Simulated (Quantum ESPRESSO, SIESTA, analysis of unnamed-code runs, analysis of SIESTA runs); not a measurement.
# Levels of V_O (site 2) in ZrO2 (P2_1/c), rung by rung (SIESTA), part 2 of 2

Question: at which Fermi levels does V_O (site 2) in ZrO2 (P2_1/c) change its charge, and how much of the answer depends on the basis and the k-points? The model is a cell of 96 host atoms with 1 O taken out.

SIESTA 5.4.2; SIESTA numerical-orbital DFT, PBEsol, DZP basis, PseudoDojo 0.4.1 potentials converted to PSML; charged supercells in a uniform background, point-charge correction with alignment at far sites.

So far. Step 4 (Band edges): The gap at this level is 3.29 eV. Step 5 (Relaxing each charge state): Against the host's sites the lattice moves most at charge +2 (0.28 Å); the smallest move among the states is 0.06 Å.

## Step 6: Corrections and levels

A charged cell interacts with its images and the background. The point-charge term, screened by the static dielectric constant, takes that out, and the potential far from the defect is aligned with the host's. Chemical potentials: O (O2 molecule) and Zr (hcp), run alike.

By state, in eV; the first energy still holds the atoms taken out or put in:

```
charge  moment (μB)  energy over the host, electrons at the valence top  point-charge term  potential shift at far sites  its spread  correction
    −1            1                                             455.436              0.096                         0.043       0.020       0.054
     0            0                                             452.077              0.000                             -           -       0.000
    +1            1                                             449.703              0.096                        -0.011       0.053       0.086
    +2            0                                             447.428              0.385                        -0.040       0.109       0.305
```

Potentials at atomic sites for charge −1, some of the atoms; distances and the model charge refer to the site on which the defect was built:

```
atom  distance from that site (Å)  potential less the host's (eV)  point-charge model (eV)
Zr51                        2.134                           0.401                    0.141
 O76                        2.909                           0.028                    0.073
 O68                        3.842                           0.029                    0.001
 O89                        4.301                          -0.005                   -0.005
 O42                        4.692                          -0.032                   -0.011
 O69                        5.300                           0.060                   -0.027
  O9                        5.520                           0.009                   -0.026
 O82                        5.757                          -0.008                   -0.026
Zr38                        6.034                           0.009                   -0.031
Zr28                        6.582                           0.001                   -0.039
Zr37                        7.389                          -0.016                   -0.051
```

Over the charge states the far sites scatter by a standard deviation of up to 0.11 eV about the model, a measure of how poorly the alignment is known.

Limit set by the element alone; other compounds of these elements are not counted. Chemical potentials from the elements' reference states: O 0.00 eV, Zr -10.75 eV. Formation energy by charge state (O-rich; gap 3.29 eV):

```
charge  at valence top (eV)  at conduction bottom (eV)  correction included (eV)
    +2                 1.88                       8.45                      0.31
    +1                 3.94                       7.22                      0.09
     0                 6.23                       6.23                      0.00
    −1                 9.64                       6.35                      0.05
```

```tsv
Fermi level (eV)	lowest formation energy (eV)
0.00	1.88
0.30	2.48
0.60	3.08
0.90	3.67
1.19	4.27
1.49	4.87
1.79	5.47
2.09	6.03
2.39	6.23
2.69	6.23
2.99	6.23
3.29	6.23
```

Limit set by the element alone; other compounds of these elements are not counted. Chemical potentials from the elements' reference states: Zr 0.00 eV, O -5.38 eV. Formation energy by charge state (Zr-rich; gap 3.29 eV):

```
charge  at valence top (eV)  at conduction bottom (eV)  correction included (eV)
    +2                -3.49                       3.08                      0.31
    +1                -1.44                       1.85                      0.09
     0                 0.85                       0.85                      0.00
    −1                 4.26                       0.98                      0.05
```

```
Fermi level (eV)  lowest formation energy (eV)
            0.00                         -3.49
            0.30                         -2.90
            0.60                         -2.30
            0.90                         -1.70
            1.19                         -1.11
            1.49                         -0.51
            1.79                          0.09
            2.09                          0.66
            2.39                          0.85
            2.69                          0.85
            2.99                          0.85
            3.29                          0.85
```

So at this level: (+2/+1) at 2.06 eV (2.28 without the correction), (+1/0) at 2.29 eV (2.37 without the correction) and (0/−1) at 3.41 eV (3.36 without the correction), in a gap of 3.29 eV. (0/−1) lies outside the gap, so the charge beyond is not the lowest at any Fermi level in the gap, within the error of the correction.

## Step 7: SIESTA, PBEsol, DZP, energy shift 0.005 Ry, with orbitals at the vacancy, 2×2×2

The k-points change from one point at (¼, ¼, ¼) to 2×2×2 shifted by half a step on the same structures. A defect state disperses through its periodic images, and a carrier in a host band fills it differently at other k-points; both move the energies of the states that hold these electrons.

Input file defect.fdf:

```
SystemName                      Zr32O63
SystemLabel                     defect
NumberOfSpecies                 3
NumberOfAtoms                   96
%block ChemicalSpeciesLabel
  1   40 Zr
  2    8 O
  3   -8 O_ghost
%endblock ChemicalSpeciesLabel
LatticeConstant                 1.0 Ang
%block LatticeVectors
    10.318322000    -0.000002000     0.001048000
    -0.000002000    10.502016000     0.000004000
    -1.748416000     0.000004000    10.455782000
%endblock LatticeVectors
AtomicCoordinatesFormat         Fractional
%block AtomicCoordinatesAndAtomicSpecies
     0.359820747     0.479298464     0.396129050  1
     0.357692834     0.272891332     0.144775211  1
     0.139426723     0.228218740     0.355281792  1
[... 46 atom lines left out ...]
     0.862498858     0.270251363     0.145716697  1
[... 1 atom line left out ...]
     0.641834154     0.017320567     0.101783232  1
[... 9 atom lines left out ...]
     0.637733327     0.228749781     0.854106440  1
[... 4 atom lines left out ...]
     0.724864361     0.378938056     0.730481262  2
[... 4 atom lines left out ...]
     0.863369732     0.977827890     0.394491897  1
[... 15 atom lines left out ...]
     0.538302981     0.577078858     0.918115216  2
[... 7 atom lines left out ...]
     0.723801471     0.370988721     0.491340674  3
%endblock AtomicCoordinatesAndAtomicSpecies
%block kgrid.MonkhorstPack
    2   0   0  0.50
    0   2   0  0.50
    0   0   2  0.50
%endblock kgrid.MonkhorstPack
XC.Functional                   GGA
XC.Authors                      PBEsol
PAO.BasisSize                   DZP
PAO.EnergyShift                 0.005 Ry
Mesh.Cutoff                     300 Ry
NetCharge                       2.0
OccupationFunction              FD
ElectronicTemperature           0.01 eV
MaxSCFIterations                150
SCF.MustConverge                true
SCF.Mixer.Method                Pulay
SCF.Mixer.Weight                0.2
SCF.Mixer.History               10
SCF.DM.Tolerance                1.0e-4
SCF.H.Tolerance                 1.0e-3 eV
WriteForces                     true
Charge.Mulliken                 end
SaveRho                         true
SaveElectrostaticPotential      true
Charge.Hirshfeld                end
Charge.Voronoi                  end
```

Launch:

```sh
> OMP_NUM_THREADS=1 siesta defect.fdf > defect.out
```

On the kept structures the largest force at this level is 0.06 eV/Å, so they are close to rest here too.

By state, in eV; the first energy still holds the atoms taken out or put in:

```
charge  moment (μB)  energy over the host, electrons at the valence top  point-charge term  potential shift at far sites  its spread  correction
     0            0                                             452.072              0.000                             -           -       0.000
    +2            0                                             447.428              0.385                        -0.040       0.109       0.305
```

## Step 8: SIESTA, PBEsol, DZP, energy shift 0.02 Ry, with orbitals at the vacancy, k = ¼

The orbitals' energy shift goes from 0.005 to 0.02 Ry on the same structures. A larger shift confines the orbitals more: the run is cheaper, and the tails that carry anions and vacancy electrons are cut.

defect.fdf: that of step 7 with these lines changed.

```diff
@@ -36,5 +36,5 @@
 %block kgrid.MonkhorstPack
-    2   0   0  0.50
-    0   2   0  0.50
-    0   0   2  0.50
+    1   0   0  0.25
+    0   1   0  0.25
+    0   0   1  0.25
 %endblock kgrid.MonkhorstPack
@@ -43,3 +43,3 @@
 PAO.BasisSize                   DZP
-PAO.EnergyShift                 0.005 Ry
+PAO.EnergyShift                 0.02 Ry
 Mesh.Cutoff                     300 Ry
```

On the kept structures the largest force at this level is 0.33 eV/Å, so they are not at rest here, and a relaxation would lower the states by unlike amounts.

The kept cell is not at rest at this level: the host stands at -9 GPa, against -0.1 GPa at the first level, which bears on gap and formation energies.

By state, in eV; the first energy still holds the atoms taken out or put in:

```
charge  moment (μB)  energy over the host, electrons at the valence top  point-charge term  potential shift at far sites  its spread  correction
    −1            1                                             455.273              0.096                         0.035       0.020       0.061
     0            0                                             451.923              0.000                             -           -       0.000
    +1            1                                             449.521              0.096                        -0.018       0.052       0.078
    +2            0                                             447.201              0.385                        -0.047       0.108       0.291
```

Against the first level the gap goes from 3.29 to 3.28 eV, and the level that moves most, (+2/+1), from 2.06 to 2.11 eV.

## Step 9: Side by side

Gap and levels in eV, each above its own valence top:

```
                                                                level of method   gap  (+2/+1)  (+1/0)  (0/−1)  (+2/0)           runs
SIESTA, PBEsol, DZP, energy shift 0.005 Ry, with orbitals at the vacancy, k = ¼  3.29     2.06    2.29    3.41       -    relaxations
SIESTA, PBEsol, DZP, energy shift 0.005 Ry, with orbitals at the vacancy, 2×2×2  3.29        -       -       -    2.17  single points
 SIESTA, PBEsol, DZP, energy shift 0.02 Ry, with orbitals at the vacancy, k = ¼  3.28     2.11    2.32    3.41       -  single points
```

Values below zero or above the gap of their row lie outside the gap.

Formation energies in eV with the Fermi level at the valence top and the elements as references, each run at its own level:

```
                                                                level of method    +2    +1     0     −1
SIESTA, PBEsol, DZP, energy shift 0.005 Ry, with orbitals at the vacancy, k = ¼  1.88  3.94  6.23   9.64
SIESTA, PBEsol, DZP, energy shift 0.005 Ry, with orbitals at the vacancy, 2×2×2  1.88     -  6.22      -
 SIESTA, PBEsol, DZP, energy shift 0.02 Ry, with orbitals at the vacancy, k = ¼  2.65  4.76  7.08  10.50
```

## Step 10: Outcome

```
gap of the host (SIESTA, PBEsol)                                                                                                            : 3.29 eV
largest shift of a level that keeps clear of the band edges, SIESTA, PBEsol, DZP, energy shift 0.02 Ry, with orbitals at the vacancy, k = ¼ : 0.05 eV
level (plus 2/plus 1), SIESTA, PBEsol, DZP, energy shift 0.005 Ry, with orbitals at the vacancy, k = ¼                                      : 2.06 eV above the valence top
level (plus 1/0), SIESTA, PBEsol, DZP, energy shift 0.005 Ry, with orbitals at the vacancy, k = ¼                                           : 2.29 eV above the valence top
level (0/minus 1), SIESTA, PBEsol, DZP, energy shift 0.005 Ry, with orbitals at the vacancy, k = ¼                                          : 3.41 eV above the valence top, near a band edge before or after the correction
level (plus 2/0), SIESTA, PBEsol, DZP, energy shift 0.005 Ry, with orbitals at the vacancy, 2×2×2                                           : 2.17 eV above the valence top
```

In words: At the level trusted most (SIESTA, PBEsol, DZP, energy shift 0.005 Ry, with orbitals at the vacancy, 2×2×2) the charge changes at 2.17 eV (+2/0) above the valence top, in a gap of 3.29 eV. Charge +1 was not obtained at that level, so a level that spans it is only the mean of the two that it hides, and no sign that this charge is unstable. Going to PBEsol, DZP, energy shift 0.02 Ry, with orbitals at the vacancy, k = ¼ moves the levels that keep clear of the band edges by at most 0.05 eV. Missing from later rungs, so that levels that rest on them could not be compared there: charge −1 with moment 1 μB in SIESTA, PBEsol, DZP, energy shift 0.005 Ry, with orbitals at the vacancy, 2×2×2 (time limit) and charge +1 with moment 1 μB in SIESTA, PBEsol, DZP, energy shift 0.005 Ry, with orbitals at the vacancy, 2×2×2 (time limit). The formation energy turns negative for some Fermi levels (Zr-rich), which would push the Fermi level away from there. Only the charges −1, 0, +1 and +2 were placed; others may be stable too. What this leaves open: PBEsol makes the gap too small and tends to spread out bound carriers; where a gas molecule sets a chemical potential or the host's formation energy, its binding is uncorrected.

[Logs are printed without paths, hosts, clocks, repeated set-up lines and the standing remarks that a program may print on its own settings, such as how far it seeks lower states.]

[Hosts, paths, dates, database ids (printed as entryN), source tags and the programs' standing remarks are cut or masked in the printed files.]

[For some hosts the program warned that the k-mesh of the response run may be too coarse for force constants and the static dielectric constant; such warnings are not shown here.]

[Charge tables in the logs are Mulliken or Hirshfeld populations, whose sizes and signs can differ; where basis functions stand at a vacancy, SIESTA counts their charge against the missing atom's valence.]

[In relaxation paths of CP2K, step 0 can be the structure after the first move, since the trajectory file begins there, and the last row can be the final structure solved once more.]

[This study's Quantum ESPRESSO runs used version 7.5.]
